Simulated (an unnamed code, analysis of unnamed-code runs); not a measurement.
**Migration in Li9S3N (Pm-3m): H transfer from N to Li, charge 0**

Wanted: path and barrier of a jump of H in Li9S3N (Pm-3m) at charge 0. The case: H transfer from N to Li, in a cell of 104 host atoms with 1 H put in.

Main program and level: unnamed code; plane-wave PAW DFT, PBEsol; nudged elastic band between two relaxed defect structures.

This is a report of a sequence of runs, with most program output left out.

## (1) Starting point

The cell holds 105 atoms: 72 Li, 24 S, 8 N and 1 H. Its edges and angles: a = 10.909 Å, b = 10.909 Å, c = 10.909 Å, α = 90.0°, β = 90.0°, γ = 90.0°. It derives from Li9S3N (space group Pm-3m). Nearest the centre at fractional (0.386, 0.500, 0.614): H105 at 0.73 Å, Li19 at 1.19 Å, Li44 at 1.19 Å, N104 at 1.76 Å, S51 at 2.09 Å, Li3 at 2.70 Å, Li27 at 2.70 Å, Li69 at 2.70 Å.

The cell's shortest repeat is 10.9 Å.

## (2) Relaxation of the start point, charge 0

A barrier is counted from a minimum, so both ends are relaxed first. Small random displacements break the symmetry of the ideal sites, so that the defect can distort if it gains by it. The cell holds an odd number of electrons, so the run is spin-polarised with the moment held at 1 μB.

The input, q0_M1.start/input.yaml:

```yaml
crystal:
  lattice:
    - [10.90945599, 0.0, 0.0]
    - [0.0, 10.90945599, 0.0]
    - [0.0, 0.0, 10.90945599]
  atoms:
    - { symbol: Li, position: [0.39151863, 0.10848137, 0.39151863] }
    - { symbol: Li, position: [0.10848137, 0.10848137, 0.10848137] }
    - { symbol: Li, position: [0.39151863, 0.39151863, 0.39151863] }
    - { symbol: Li, position: [0.10848137, 0.39151863, 0.10848137] }
    - { symbol: Li, position: [0.39151863, 0.10848137, 0.10848137] }
    - { symbol: Li, position: [0.39151863, 0.39151863, 0.10848137] }
    - { symbol: Li, position: [0.25, 0.25, 0.25] }
    - { symbol: Li, position: [0.10848137, 0.39151863, 0.39151863] }
    - { symbol: Li, position: [0.10848137, 0.10848137, 0.39151863] }
    - { symbol: S, position: [0.25, 0.25, 0.0] }
    - { symbol: S, position: [0.0, 0.25, 0.25] }
    - { symbol: S, position: [0.25, 0.0, 0.25] }
    - { symbol: "N", position: [0.0, 0.0, 0.0] }
    - { symbol: Li, position: [0.39151863, 0.10848137, 0.89151863] }
    - { symbol: Li, position: [0.10848137, 0.10848137, 0.60848137] }
    - { symbol: Li, position: [0.39151863, 0.39151863, 0.89151863] }
    - { symbol: Li, position: [0.10848137, 0.39151863, 0.60848137] }
    - { symbol: Li, position: [0.39151863, 0.10848137, 0.60848137] }
    - { symbol: Li, position: [0.39151863, 0.39151863, 0.60848137] }
    - { symbol: Li, position: [0.25, 0.25, 0.75] }
    - { symbol: Li, position: [0.10848137, 0.39151863, 0.89151863] }
    - { symbol: Li, position: [0.10848137, 0.10848137, 0.89151863] }
    - { symbol: S, position: [0.25, 0.25, 0.5] }
    - { symbol: S, position: [0.0, 0.25, 0.75] }
    - { symbol: S, position: [0.25, 0.0, 0.75] }
    - { symbol: "N", position: [0.0, 0.0, 0.5] }
    - { symbol: Li, position: [0.39151863, 0.60848137, 0.39151863] }
    - { symbol: Li, position: [0.10848137, 0.60848137, 0.10848137] }
    - { symbol: Li, position: [0.39151863, 0.89151863, 0.39151863] }
    - { symbol: Li, position: [0.10848137, 0.89151863, 0.10848137] }
    - { symbol: Li, position: [0.39151863, 0.60848137, 0.10848137] }
    - { symbol: Li, position: [0.39151863, 0.89151863, 0.10848137] }
    - { symbol: Li, position: [0.25, 0.75, 0.25] }
    - { symbol: Li, position: [0.10848137, 0.89151863, 0.39151863] }
    - { symbol: Li, position: [0.10848137, 0.60848137, 0.39151863] }
    - { symbol: S, position: [0.25, 0.75, 0.0] }
    - { symbol: S, position: [0.0, 0.75, 0.25] }
    - { symbol: S, position: [0.25, 0.5, 0.25] }
    - { symbol: "N", position: [0.0, 0.5, 0.0] }
    - { symbol: Li, position: [0.39151863, 0.60848137, 0.89151863] }
    - { symbol: Li, position: [0.10848137, 0.60848137, 0.60848137] }
    - { symbol: Li, position: [0.39151863, 0.89151863, 0.89151863] }
    - { symbol: Li, position: [0.10848137, 0.89151863, 0.60848137] }
    - { symbol: Li, position: [0.39151863, 0.60848137, 0.60848137] }
    - { symbol: Li, position: [0.39151863, 0.89151863, 0.60848137] }
    - { symbol: Li, position: [0.25, 0.75, 0.75] }
    - { symbol: Li, position: [0.10848137, 0.89151863, 0.89151863] }
    - { symbol: Li, position: [0.10848137, 0.60848137, 0.89151863] }
    - { symbol: S, position: [0.25, 0.75, 0.5] }
    - { symbol: S, position: [0.0, 0.75, 0.75] }
    - { symbol: S, position: [0.25, 0.5, 0.75] }
    - { symbol: "N", position: [0.0, 0.5, 0.5] }
    - { symbol: Li, position: [0.89151863, 0.10848137, 0.39151863] }
    - { symbol: Li, position: [0.60848137, 0.10848137, 0.10848137] }
    - { symbol: Li, position: [0.89151863, 0.39151863, 0.39151863] }
    - { symbol: Li, position: [0.60848137, 0.39151863, 0.10848137] }
    - { symbol: Li, position: [0.89151863, 0.10848137, 0.10848137] }
    - { symbol: Li, position: [0.89151863, 0.39151863, 0.10848137] }
    - { symbol: Li, position: [0.75, 0.25, 0.25] }
    - { symbol: Li, position: [0.60848137, 0.39151863, 0.39151863] }
    - { symbol: Li, position: [0.60848137, 0.10848137, 0.39151863] }
    - { symbol: S, position: [0.75, 0.25, 0.0] }
    - { symbol: S, position: [0.5, 0.25, 0.25] }
    - { symbol: S, position: [0.75, 0.0, 0.25] }
    - { symbol: "N", position: [0.5, 0.0, 0.0] }
    - { symbol: Li, position: [0.89151863, 0.10848137, 0.89151863] }
    - { symbol: Li, position: [0.60848137, 0.10848137, 0.60848137] }
    - { symbol: Li, position: [0.89151863, 0.39151863, 0.89151863] }
    - { symbol: Li, position: [0.60848137, 0.39151863, 0.60848137] }
    - { symbol: Li, position: [0.89151863, 0.10848137, 0.60848137] }
    - { symbol: Li, position: [0.89151863, 0.39151863, 0.60848137] }
    - { symbol: Li, position: [0.75, 0.25, 0.75] }
    - { symbol: Li, position: [0.60848137, 0.39151863, 0.89151863] }
    - { symbol: Li, position: [0.60848137, 0.10848137, 0.89151863] }
    - { symbol: S, position: [0.75, 0.25, 0.5] }
    - { symbol: S, position: [0.5, 0.25, 0.75] }
    - { symbol: S, position: [0.75, 0.0, 0.75] }
    - { symbol: "N", position: [0.5, 0.0, 0.5] }
    - { symbol: Li, position: [0.89151863, 0.60848137, 0.39151863] }
    - { symbol: Li, position: [0.60848137, 0.60848137, 0.10848137] }
    - { symbol: Li, position: [0.89151863, 0.89151863, 0.39151863] }
    - { symbol: Li, position: [0.60848137, 0.89151863, 0.10848137] }
    - { symbol: Li, position: [0.89151863, 0.60848137, 0.10848137] }
    - { symbol: Li, position: [0.89151863, 0.89151863, 0.10848137] }
    - { symbol: Li, position: [0.75, 0.75, 0.25] }
    - { symbol: Li, position: [0.60848137, 0.89151863, 0.39151863] }
    - { symbol: Li, position: [0.60848137, 0.60848137, 0.39151863] }
    - { symbol: S, position: [0.75, 0.75, 0.0] }
    - { symbol: S, position: [0.5, 0.75, 0.25] }
    - { symbol: S, position: [0.75, 0.5, 0.25] }
    - { symbol: "N", position: [0.5, 0.5, 0.0] }
    - { symbol: Li, position: [0.89151863, 0.60848137, 0.89151863] }
    - { symbol: Li, position: [0.60848137, 0.60848137, 0.60848137] }
    - { symbol: Li, position: [0.89151863, 0.89151863, 0.89151863] }
    - { symbol: Li, position: [0.60848137, 0.89151863, 0.60848137] }
    - { symbol: Li, position: [0.89151863, 0.60848137, 0.60848137] }
    - { symbol: Li, position: [0.89151863, 0.89151863, 0.60848137] }
    - { symbol: Li, position: [0.75, 0.75, 0.75] }
    - { symbol: Li, position: [0.60848137, 0.89151863, 0.89151863] }
    - { symbol: Li, position: [0.60848137, 0.60848137, 0.89151863] }
    - { symbol: S, position: [0.75, 0.75, 0.5] }
    - { symbol: S, position: [0.5, 0.75, 0.75] }
    - { symbol: S, position: [0.75, 0.5, 0.75] }
    - { symbol: "N", position: [0.5, 0.5, 0.5] }
    - { symbol: H, position: [0.433252, 0.5, 0.566748] }
basis:
  ecutwfc: 420
  xc_grid: 2
hamiltonian:
  xc: pbesol
kpoints:
  mp_grid: { grid: [1, 1, 1], shift: [0.25, 0.25, 0.25] }
magnetization:
  spin_polarized: true
  initial_magnetization: 1
  spin_locking: { lock_magnetization: hard }
scf:
  occupations: { method: fixed }
  max_iter: 120
output:
  forces: true
relax:
  f_tol: 0.02
  max_steps: 70
  random_displacement: { amplitude: 0.03, seed: 7336 }
```

Started as:

```sh
dft run input.yaml --threads 32 --pin off --max-ram 84787MiB --backend cuda --events-out ev --progress --plain --runs-dir out --max-vram 78GiB
```

It took 10 s on 1 × NVIDIA GB200 with 32 threads of Arm Neoverse V2, shared host; peak memory 1.4 GiB.

Relaxation path:

```tsv
step	energy less that of the first step (eV)	largest force component (eV/Å)
1	0.0000	2.9544
3	-1.3372	0.4381
5	-1.5600	0.4883
7	-1.6457	0.0280
9	-1.6441	0.0821
10	-1.6473	0.0055
```

Relaxation step 9 was tried and not accepted.

The atoms that moved most (Å, from the sites as typed, ahead of the random displacement, the mean shift of all atoms taken out):

```tsv
atom	dx	dy	dz	length
H105	-0.303	0.005	-0.716	0.777
Li44	-0.061	0.127	0.134	0.195
Li19	-0.059	-0.118	0.133	0.188
Li3	-0.066	-0.122	-0.115	0.180
Li27	-0.060	0.125	-0.112	0.178
Li46	-0.065	0.069	0.077	0.122
Li20	-0.062	-0.064	0.071	0.114
Li7	-0.060	-0.067	-0.061	0.109
```

Neighbours of H105 at the end:

```tsv
atom	distance (Å)
N104	1.066
Li44	1.858
Li19	1.858
Li27	1.859
Li3	1.867
Li69	2.833
Li93	2.833
Li87	2.834
Li60	2.840
```

This step gave:

```yaml
free_energy: -39006.5294 eV
total_moment: 1 μB
integral_of_the_absolute_spin_density: 1.141 μB
spin_contamination: 0.002587
r_m_s_move_of_the_farther_half_of_the_atoms: 0.01488 Å
largest_move_from_the_ideal_geometry_of_this_structure_a_common_shift_of_the_far_atoms_taken_out: 0.7840 Å
```

The relaxation gained 1.647 eV and ended with a largest force component of 0.0055 eV/Å.

## (3) Relaxation of the end point, charge 0

The end point is relaxed in the same cell and settings, so that the two energies compare. Atoms more than 3.2 Å from the middle of the hop start where the first relaxation left them, the nearer ones on or close to their ideal places, with small random displacements.

The input, q0_M1.end/input.yaml:

```yaml
crystal:
  lattice:
    - [10.90945599, 0.0, 0.0]
    - [0.0, 10.90945599, 0.0]
    - [0.0, 0.0, 10.90945599]
  atoms:
    - { symbol: Li, position: [0.3910167, 0.10742566, 0.39227893] }
    - { symbol: Li, position: [0.10742056, 0.10730123, 0.10743467] }
    - { symbol: Li, position: [0.39151863, 0.39151863, 0.39151863] }
    - { symbol: Li, position: [0.10869003, 0.39205027, 0.10738548] }
    - { symbol: Li, position: [0.39195964, 0.10769363, 0.10790323] }
    - { symbol: Li, position: [0.39104666, 0.39209912, 0.10768095] }
    - { symbol: Li, position: [0.24411153, 0.24377912, 0.24396623] }
    - { symbol: Li, position: [0.11029857, 0.3921456, 0.39231331] }
    - { symbol: Li, position: [0.10861535, 0.1071756, 0.39217335] }
    - { symbol: S, position: [0.24947439, 0.2488418, 0.00018196] }
    - { symbol: S, position: [0.00050075, 0.24993327, 0.25010017] }
    - { symbol: S, position: [0.24945652, -3.76e-06, 0.24903373] }
    - { symbol: "N", position: [-0.00106206, -1.17e-05, 0.00017521] }
    - { symbol: Li, position: [0.39174682, 0.10780475, 0.89282524] }
    - { symbol: Li, position: [0.10894303, 0.1073832, 0.60800029] }
    - { symbol: Li, position: [0.39051759, 0.39163979, 0.89306077] }
    - { symbol: Li, position: [0.11072387, 0.39214112, 0.60737604] }
    - { symbol: Li, position: [0.3912069, 0.10726749, 0.60863285] }
    - { symbol: Li, position: [0.39151863, 0.39151863, 0.60848137] }
    - { symbol: Li, position: [0.2439366, 0.24406882, 0.75605041] }
    - { symbol: Li, position: [0.10816047, 0.39183847, 0.89251583] }
    - { symbol: Li, position: [0.10705499, 0.10701231, 0.89257269] }
    - { symbol: S, position: [0.25138385, 0.24844872, 0.50038891] }
    - { symbol: S, position: [0.00052299, 0.24986655, 0.7501978] }
    - { symbol: S, position: [0.24943321, -0.00013707, 0.75126631] }
    - { symbol: "N", position: [-0.00049396, -3.0e-05, 0.50014302] }
    - { symbol: Li, position: [0.39151863, 0.60848137, 0.39151863] }
    - { symbol: Li, position: [0.1089458, 0.60788824, 0.1075288] }
    - { symbol: Li, position: [0.39053007, 0.89282577, 0.3918437] }
    - { symbol: Li, position: [0.10710486, 0.89241766, 0.1072002] }
    - { symbol: Li, position: [0.39118738, 0.6084403, 0.10747901] }
    - { symbol: Li, position: [0.39177975, 0.89260277, 0.10801531] }
    - { symbol: Li, position: [0.24399125, 0.75579819, 0.2442762] }
    - { symbol: Li, position: [0.10816073, 0.89230853, 0.39202305] }
    - { symbol: Li, position: [0.11067177, 0.60720035, 0.39226877] }
    - { symbol: S, position: [0.24942736, 0.75109689, 2.899e-05] }
    - { symbol: S, position: [0.00045561, 0.7500171, 0.25005609] }
    - { symbol: S, position: [0.25135338, 0.50018899, 0.24860543] }
    - { symbol: "N", position: [-0.00049892, 0.49996068, 0.00016497] }
    - { symbol: Li, position: [0.39088016, 0.60834575, 0.89322043] }
    - { symbol: Li, position: [0.11126547, 0.60747789, 0.60762344] }
    - { symbol: Li, position: [0.39151051, 0.89230228, 0.89252433] }
    - { symbol: Li, position: [0.10845822, 0.89210205, 0.60753224] }
    - { symbol: Li, position: [0.39151863, 0.60848137, 0.60848137] }
    - { symbol: Li, position: [0.3909132, 0.89302254, 0.60856264] }
    - { symbol: Li, position: [0.24365655, 0.75632478, 0.75653826] }
    - { symbol: Li, position: [0.1067883, 0.89256802, 0.89277052] }
    - { symbol: Li, position: [0.10840754, 0.60733365, 0.89223353] }
    - { symbol: S, position: [0.25126712, 0.75151529, 0.49999483] }
    - { symbol: S, position: [0.0005656, 0.75003547, 0.75018517] }
    - { symbol: S, position: [0.25, 0.5, 0.75] }
    - { symbol: "N", position: [0.00051897, 0.49995891, 0.50014644] }
    - { symbol: Li, position: [0.89115074, 0.10821883, 0.39240776] }
    - { symbol: Li, position: [0.60977946, 0.107777, 0.10793858] }
    - { symbol: Li, position: [0.89120022, 0.39220412, 0.39243543] }
    - { symbol: Li, position: [0.60935328, 0.39177699, 0.10743166] }
    - { symbol: Li, position: [0.8910304, 0.10795621, 0.10814766] }
    - { symbol: Li, position: [0.89122763, 0.39220846, 0.10840835] }
    - { symbol: Li, position: [0.75236077, 0.24790375, 0.24812421] }
    - { symbol: Li, position: [0.61112044, 0.38798688, 0.38815134] }
    - { symbol: Li, position: [0.60932284, 0.10723246, 0.39188807] }
    - { symbol: S, position: [0.75026025, 0.24973024, 0.00026862] }
    - { symbol: S, position: [0.50076519, 0.24910568, 0.24928298] }
    - { symbol: S, position: [0.75030141, 6.762e-05, 0.24989602] }
    - { symbol: "N", position: [0.50058935, -2.369e-05, 0.00017073] }
    - { symbol: Li, position: [0.89082946, 0.10810572, 0.89257451] }
    - { symbol: Li, position: [0.6097323, 0.10745096, 0.60815708] }
    - { symbol: Li, position: [0.89054632, 0.39184876, 0.89240368] }
    - { symbol: Li, position: [0.60848137, 0.39151863, 0.60848137] }
    - { symbol: Li, position: [0.89131002, 0.1079689, 0.60844665] }
    - { symbol: Li, position: [0.89190708, 0.39241424, 0.60832143] }
    - { symbol: Li, position: [0.75225814, 0.24816105, 0.75194438] }
    - { symbol: Li, position: [0.60903627, 0.39173257, 0.89247269] }
    - { symbol: Li, position: [0.60947, 0.1074292, 0.8921809] }
    - { symbol: S, position: [0.74899911, 0.25031619, 0.50023067] }
    - { symbol: S, position: [0.50102438, 0.24902907, 0.75103654] }
    - { symbol: S, position: [0.75024841, -7.794e-05, 0.75040907] }
    - { symbol: "N", position: [0.50032177, -3.457e-05, 0.50015963] }
    - { symbol: Li, position: [0.89186596, 0.60806878, 0.39261401] }
    - { symbol: Li, position: [0.60971545, 0.60803538, 0.10762451] }
    - { symbol: Li, position: [0.89054167, 0.89219899, 0.39206322] }
    - { symbol: Li, position: [0.60951148, 0.89201465, 0.10767883] }
    - { symbol: Li, position: [0.8913139, 0.60824417, 0.10814721] }
    - { symbol: Li, position: [0.89088026, 0.8923763, 0.10833636] }
    - { symbol: Li, position: [0.752239, 0.75178319, 0.24835725] }
    - { symbol: Li, position: [0.6090509, 0.89226376, 0.39189093] }
    - { symbol: Li, position: [0.61139654, 0.61117068, 0.38819779] }
    - { symbol: S, position: [0.75026691, 0.75021651, 0.00016456] }
    - { symbol: S, position: [0.50098394, 0.75083352, 0.24922783] }
    - { symbol: S, position: [0.7490672, 0.5000226, 0.25045312] }
    - { symbol: "N", position: [0.50032821, 0.4999685, 0.00016577] }
    - { symbol: Li, position: [0.89097061, 0.60823328, 0.89257291] }
    - { symbol: Li, position: [0.60848137, 0.60848137, 0.60848137] }
    - { symbol: Li, position: [0.89041447, 0.89211069, 0.89235106] }
    - { symbol: Li, position: [0.60920709, 0.89212332, 0.60783617] }
    - { symbol: Li, position: [0.89215953, 0.60798529, 0.6081991] }
    - { symbol: Li, position: [0.8910229, 0.89237852, 0.60843338] }
    - { symbol: Li, position: [0.75223443, 0.75191805, 0.75215048] }
    - { symbol: Li, position: [0.60929969, 0.8920754, 0.89231926] }
    - { symbol: Li, position: [0.60917543, 0.60766567, 0.8923014] }
    - { symbol: S, position: [0.74904606, 0.74958892, 0.50005548] }
    - { symbol: S, position: [0.50118802, 0.75087371, 0.75105256] }
    - { symbol: S, position: [0.74903406, 0.49984713, 0.74979262] }
    - { symbol: "N", position: [0.5, 0.5, 0.5] }
    - { symbol: H, position: [0.338133, 0.5, 0.661867] }
basis:
  ecutwfc: 420
  xc_grid: 2
hamiltonian:
  xc: pbesol
kpoints:
  mp_grid: { grid: [1, 1, 1], shift: [0.25, 0.25, 0.25] }
magnetization:
  spin_polarized: true
  initial_magnetization: 1
  spin_locking: { lock_magnetization: hard }
scf:
  occupations: { method: fixed }
  max_iter: 120
output:
  forces: true
relax:
  f_tol: 0.02
  max_steps: 70
  random_displacement: { amplitude: 0.01, seed: 7336 }
```

Elapsed: 15 s, on 1 × NVIDIA GB200 with 32 threads; peak memory 1.4 GiB.

Step by step:

```tsv
step	energy less that of the first step (eV)	largest force component (eV/Å)
1	0.0000	2.3191
3	-1.0149	0.9052
5	-1.4006	0.5164
7	-1.7337	0.4847
9	-2.0238	0.4860
11	-2.2153	0.3030
13	-2.2758	0.1094
15	-2.2904	0.0127
16	-2.2904	0.0127
```

The atoms that moved most (Å, from the sites as typed, ahead of the random displacement):

```tsv
atom	dx	dy	dz	length
H105	-0.282	-0.002	-1.758	1.780
Li7	0.055	0.043	0.057	0.090
Li33	0.057	-0.041	0.055	0.089
Li46	0.060	-0.042	-0.031	0.080
S51	-0.002	-0.002	0.077	0.077
Li20	0.057	0.038	-0.028	0.074
Li44	-0.057	0.004	0.019	0.061
Li19	-0.055	-0.005	0.022	0.059
```

Neighbours of H105 at the end:

```tsv
atom	distance (Å)
Li3	1.868
Li44	1.869
Li27	1.869
Li19	1.869
N104	2.098
Li8	2.726
Li35	2.734
Li41	2.741
Li17	2.744
```

Numbers from this step:

```
free energy                                                                                       : -39006.0878 eV
total moment                                                                                      : 1 μB
integral of the absolute spin density                                                             : 1.093 μB
spin contamination                                                                                : 0.003424
r.m.s. move of the farther half of the atoms                                                      : 0.009238 Å
largest move from the ideal geometry of this structure, a common shift of the far atoms taken out : 1.798 Å
```

The relaxation gained 2.290 eV and ended with a largest force component of 0.013 eV/Å. The end lies 0.442 eV above the start.

(Continued in part 2 of 3.)

[Logs are printed without paths, hosts, clocks, repeated set-up lines and the standing remarks that a program may print on its own settings, such as how far it seeks lower states.]

[Hosts, paths, dates, database ids (printed as entryN), source tags and the programs' standing remarks are cut or masked in the printed files.]
